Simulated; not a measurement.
# Charge trapping in a frame of ionic liquid EMIM+ Cl- from 300 K (100 atoms)

Does an extra electron or hole in a frame of ionic liquid EMIM+ Cl- from 300 K (100 atoms) stay spread out, or do the atoms trap it?

Program: an electronic-structure code. Level of theory: Kohn-Sham DFT, LDA, PAW (set soft_2), plane waves. Results are calculated unless marked as measured.

**1. Set-up**

The cell holds 100 atoms: 30 C, 10 N, 55 H and 5 Cl. Its edges and angles: a = 10.099 Å, b = 10.099 Å, c = 10.099 Å, α = 90.0°, β = 90.0°, γ = 90.0°. 5 EMIM+, 5 Cl- placed at random, at 1.18 g/cm³; overlaps pushed apart, then 10 ps at 700 K with Joung-Cheatham ions (J. Phys. Chem. B 112, 9020 (2008)); MMFF94 bonds, angles, torsions, charges and radii (Halgren, J. Comput. Chem. 17, 490 (1996)) in harmonic and 12-6 forms; charges of ions scaled by 0.8. Snapshot after 30 ps at 300 K and fixed volume.

What the set-up can't give: The network of contacts between molecules at the start is that of the classical potential that made the cell, and needn't be the one that DFT or experiment would give. The Brillouin zone is sampled at Γ only, in a cell whose shortest periodic width is 10 Å. The liquid is relaxed first, so the results are those of a frozen frame at zero temperature.

**2. Single point at the start**

A single point comes first, to see the forces before anything moves.

The input, input.yaml:

```yaml
crystal:
  lattice:
    - [10.09864, 0.0, 0.0]
    - [0.0, 10.09864, 0.0]
    - [0.0, 0.0, 10.09864]
  atoms:
    - { symbol: C, position: [0.67155, 0.71661, 0.96798] }
    - { symbol: C, position: [0.6467, 0.75054, 0.10987] }
    - { symbol: "N", position: [0.54337, 0.85121, 0.12239] }
    - { symbol: C, position: [0.56014, 0.9816, 0.08745] }
    - { symbol: C, position: [0.45106, 0.05256, 0.12727] }
    - { symbol: "N", position: [0.3653, 0.9615, 0.17579] }
    - { symbol: C, position: [0.22804, 0.97539, 0.21517] }
    - { symbol: C, position: [0.42598, 0.84486, 0.18288] }
    - { symbol: H, position: [0.76775, 0.65972, 0.95917] }
    - { symbol: H, position: [0.68651, 0.80277, 0.91175] }
    - { symbol: H, position: [0.59045, 0.66638, 0.9247] }
    - { symbol: H, position: [0.74142, 0.77231, 0.15944] }
    - { symbol: H, position: [0.60422, 0.66764, 0.16687] }
    - { symbol: H, position: [0.66211, 0.0276, 0.06817] }
    - { symbol: H, position: [0.4106, 0.15206, 0.12368] }
    - { symbol: H, position: [0.22273, 0.94077, 0.31943] }
    - { symbol: H, position: [0.16741, 0.91866, 0.13678] }
    - { symbol: H, position: [0.19908, 0.07415, 0.19875] }
    - { symbol: H, position: [0.38156, 0.75503, 0.2286] }
    - { symbol: C, position: [0.26557, 0.14142, 0.81128] }
    - { symbol: C, position: [0.26494, 0.28016, 0.85946] }
    - { symbol: "N", position: [0.14566, 0.34787, 0.82406] }
    - { symbol: C, position: [0.02981, 0.3625, 0.89923] }
    - { symbol: C, position: [0.94912, 0.44629, 0.82537] }
    - { symbol: "N", position: [0.00869, 0.46271, 0.70785] }
    - { symbol: C, position: [0.94483, 0.53805, 0.60355] }
    - { symbol: C, position: [0.12963, 0.41815, 0.71487] }
    - { symbol: H, position: [0.17889, 0.08602, 0.85477] }
    - { symbol: H, position: [0.35296, 0.09264, 0.84866] }
    - { symbol: H, position: [0.23971, 0.13403, 0.70539] }
    - { symbol: H, position: [0.34614, 0.33229, 0.81103] }
    - { symbol: H, position: [0.2746, 0.28747, 0.9657] }
    - { symbol: H, position: [0.01729, 0.30776, 0.99326] }
    - { symbol: H, position: [0.84207, 0.4502, 0.82531] }
    - { symbol: H, position: [0.83823, 0.53117, 0.61265] }
    - { symbol: H, position: [0.97174, 0.48975, 0.51418] }
    - { symbol: H, position: [0.98152, 0.64478, 0.607] }
    - { symbol: H, position: [0.20627, 0.44137, 0.65091] }
    - { symbol: C, position: [0.5588, 0.49763, 0.63808] }
    - { symbol: C, position: [0.53688, 0.36063, 0.59422] }
    - { symbol: "N", position: [0.65331, 0.29984, 0.54029] }
    - { symbol: C, position: [0.75195, 0.24926, 0.61092] }
    - { symbol: C, position: [0.84673, 0.20233, 0.52401] }
    - { symbol: "N", position: [0.78854, 0.22228, 0.39806] }
    - { symbol: C, position: [0.85484, 0.18555, 0.26832] }
    - { symbol: C, position: [0.67135, 0.27853, 0.41295] }
    - { symbol: H, position: [0.63872, 0.5005, 0.7139] }
    - { symbol: H, position: [0.46982, 0.53609, 0.67692] }
    - { symbol: H, position: [0.5987, 0.56263, 0.56014] }
    - { symbol: H, position: [0.44982, 0.36391, 0.52756] }
    - { symbol: H, position: [0.52255, 0.29405, 0.67371] }
    - { symbol: H, position: [0.73429, 0.24376, 0.70985] }
    - { symbol: H, position: [0.93636, 0.15692, 0.54005] }
    - { symbol: H, position: [0.76825, 0.14322, 0.21156] }
    - { symbol: H, position: [0.92955, 0.10724, 0.28707] }
    - { symbol: H, position: [0.90018, 0.27291, 0.22499] }
    - { symbol: H, position: [0.60713, 0.2986, 0.33125] }
    - { symbol: C, position: [0.2895, 0.81421, 0.85376] }
    - { symbol: C, position: [0.23793, 0.67511, 0.8533] }
    - { symbol: "N", position: [0.23585, 0.61737, 0.98393] }
    - { symbol: C, position: [0.13297, 0.62379, 0.07427] }
    - { symbol: C, position: [0.17149, 0.54766, 0.17363] }
    - { symbol: "N", position: [0.30028, 0.50565, 0.15674] }
    - { symbol: C, position: [0.37978, 0.43861, 0.25443] }
    - { symbol: C, position: [0.33978, 0.55124, 0.04061] }
    - { symbol: H, position: [0.22434, 0.8666, 0.91968] }
    - { symbol: H, position: [0.29377, 0.85793, 0.7516] }
    - { symbol: H, position: [0.38898, 0.8042, 0.88434] }
    - { symbol: H, position: [0.30223, 0.61154, 0.80328] }
    - { symbol: H, position: [0.14016, 0.6623, 0.81737] }
    - { symbol: H, position: [0.03747, 0.67015, 0.05273] }
    - { symbol: H, position: [0.13544, 0.52014, 0.26702] }
    - { symbol: H, position: [0.37204, 0.33324, 0.22574] }
    - { symbol: H, position: [0.33798, 0.45526, 0.34527] }
    - { symbol: H, position: [0.47154, 0.4857, 0.24293] }
    - { symbol: H, position: [0.43687, 0.54582, 0.99803] }
    - { symbol: C, position: [0.4743, 0.96426, 0.54777] }
    - { symbol: C, position: [0.55937, 0.86869, 0.61685] }
    [... 16 atom lines left out ...]
    - { symbol: H, position: [0.79182, 0.93893, 0.74338] }
    - { symbol: Cl, position: [0.92098, 0.97586, 0.98011] }
    - { symbol: Cl, position: [0.81565, 0.52421, 0.25688] }
    - { symbol: Cl, position: [0.60124, 0.31221, 0.96757] }
    - { symbol: Cl, position: [0.27451, 0.67981, 0.49133] }
    - { symbol: Cl, position: [0.19001, 0.24614, 0.45648] }
kpoints:
  mp_grid: { grid: [1, 1, 1] }
hamiltonian:
  xc: lda
scf:
  occupations: { method: fermi_dirac, width: 0.05 }
output:
  forces: true
```

On the command line:

```bash
dft run input.yaml --threads 4 --pin off --max-ram 8192MiB --backend cpu --events-out ev --progress --plain --runs-dir out
```

Output:

```text
[...]
Pseudopotentials: kind: paw
Pseudopotential: C, paw, valence charge 4, recommended cutoff 420 eV (normal), C.paw
Pseudopotential: N, paw, valence charge 5, recommended cutoff 420 eV (normal), N.paw
Pseudopotential: H, paw, valence charge 1, recommended cutoff 420 eV (normal), H.paw
Pseudopotential: Cl, paw, valence charge 7, recommended cutoff 420 eV (normal), Cl.paw
[...]
Crystal: 100 atoms, lattice volume = 1029.885 Å³
Basis set: ecut = 420 eV, 20005 PW (Γ)
Bands: 230, of which v1, the nominal top of the filled ones, is band 130 counted from 1 (129 counted from 0)
Symmetry: 1 space group operations
Space group: P1 (ITA 1), of the structure as read, at distance tolerance 1.0e-4 Å
k-points: 1
[...]
Initial density: superposition of atomic densities (neutral atoms: chi_scale 0, normalization atom), corrected by the library's trained network
Initial wavefunctions: pseudopotential atomic-orbital guess
[...]
SCF iter   1: F=—  HF=-17115.368352 eV  |F-HF|=—  |Δ(HF+E_count)|=         —  Δρ=1.07e-2  dr2=9.06e-1  ethr=1.77e-3  ⟨swp⟩=6.0  Hψ=1060  notcnv=0  defer=24
preconditioner: auto → Resta (q_TF=auto, 2.169 Å⁻¹)  ε∞=2.5  [insulator: Δε(μ)=2.701 eV  Ē_g=14.911 eV  σ=0.050 eV  W_gap=1.00  n_scr=178 (ndim 8)  ℏωp=18.3 eV  f_vac=0.132  D(μ)=0.00/eV (n_scr^D=0)  ε∞_Penn≈2.5]
SCF iter   2: F=—  HF=-17115.118694 eV  |F-HF|=—  |Δ(HF+E_count)|=   2.50e-1  Δρ=4.73e-3  dr2=1.70e-1  ethr=3.48e-4  ⟨swp⟩=2.0  Hψ=369  notcnv=0  defer=91
SCF iter   3: F=—  HF=-17115.068458 eV  |F-HF|=—  |Δ(HF+E_count)|=   5.02e-2  Δρ=1.93e-3  dr2=4.03e-2  ethr=6.53e-5  ⟨swp⟩=2.0  Hψ=275  notcnv=0  defer=12
automatic band count: iteration 3 solves 151 bands in place of 230: the levels show a gap, and the empty bands left out lie too high to hold charge; the band table lists the bands solved (type scf.n_extra_bands for more)
SCF iter   4: F=—  HF=-17115.057365 eV  |F-HF|=—  |Δ(HF+E_count)|=   1.11e-2  Δρ=4.09e-4  dr2=2.18e-3  ethr=1.55e-5  ⟨swp⟩=2.0  Hψ=252  notcnv=0  defer=12
SCF iter   5: F=—  HF=-17115.057476 eV  |F-HF|=—  |Δ(HF+E_count)|=   1.11e-4  Δρ=2.18e-4  dr2=5.50e-4  ethr=8.38e-7  ⟨swp⟩=2.0  Hψ=312  notcnv=0  defer=10
[...]
SCF iter   9: F=—  HF=-17115.058455 eV  |F-HF|=—  |Δ(HF+E_count)|=   3.91e-7  Δρ=3.19e-6  dr2=1.36e-7  ethr=3.85e-11  ⟨swp⟩=5.0  Hψ=620  notcnv=0
SCF iter  10: F=-17115.058455 eV  HF=-17115.058455 eV  |F-HF|=2.29e-9  |Δ(HF+E_count)|=   2.05e-8  Δρ=9.43e-7  dr2=1.03e-8  ethr=3.85e-11  ⟨swp⟩=4.0  Hψ=538  notcnv=0
SCF 1 converged in 10 iterations: F = -17115.058455 eV  dr2 = 1.03e-8
[...]
SCF converged after 10 iterations
Free energy (F): -17115.058455 eV
Harris-Foulkes:  -17115.058455 eV  (|F-HF|=2.29e-9)
Internal energy: -17115.058455 eV  (E = F + TS)
E sigma→0 (E₀):  -17115.058455 eV
Fermi energy:    1.981405 eV
--- Per-component energies (eV) ---
[...]
Σ components = -17115.058455   (vs F -17115.058455, Δ=0.00e0)
--- Forces (eV/Å), atoms counted from 1 ---
  atom   1  C      1.57015049    -0.86685913     1.11856423
  atom   2  C     -1.02631122    -0.62724254     0.24538514
  atom   3  N      0.49793054     1.85750824     0.48765535
  atom   4  C      1.90735983     1.84685677     0.34721538
[...]
atom 100  Cl    -0.00930293    -0.11815168     0.09101147
  max |Σ_I F_I| component: 1.30e-5 eV/Å
```

Elapsed: 4.8 s, on 4 threads of Arm Neoverse V2, shared host; peak memory 0.95 GiB.

The column dr2 measures how far the density is from self-consistency, as an energy; F and HF (Harris–Foulkes) agree once it is small.

The r.m.s. force at the start is 1.0 eV/Å.

[end of part 1 of 6]

[Logs are printed without paths, hosts, clocks, repeated set-up lines and the standing remarks that a program may print on its own settings, such as how far it seeks lower states.]

[Hosts, paths, dates, database ids (printed as entryN), source tags and the programs' standing remarks are cut or masked in the printed files.]

[The MMFF94 radii named for the starting cell were scaled by 0.96; in molecules described by MMFF94, hydrogen bound to N, O or S took a small fixed 12-6 site in their place.]
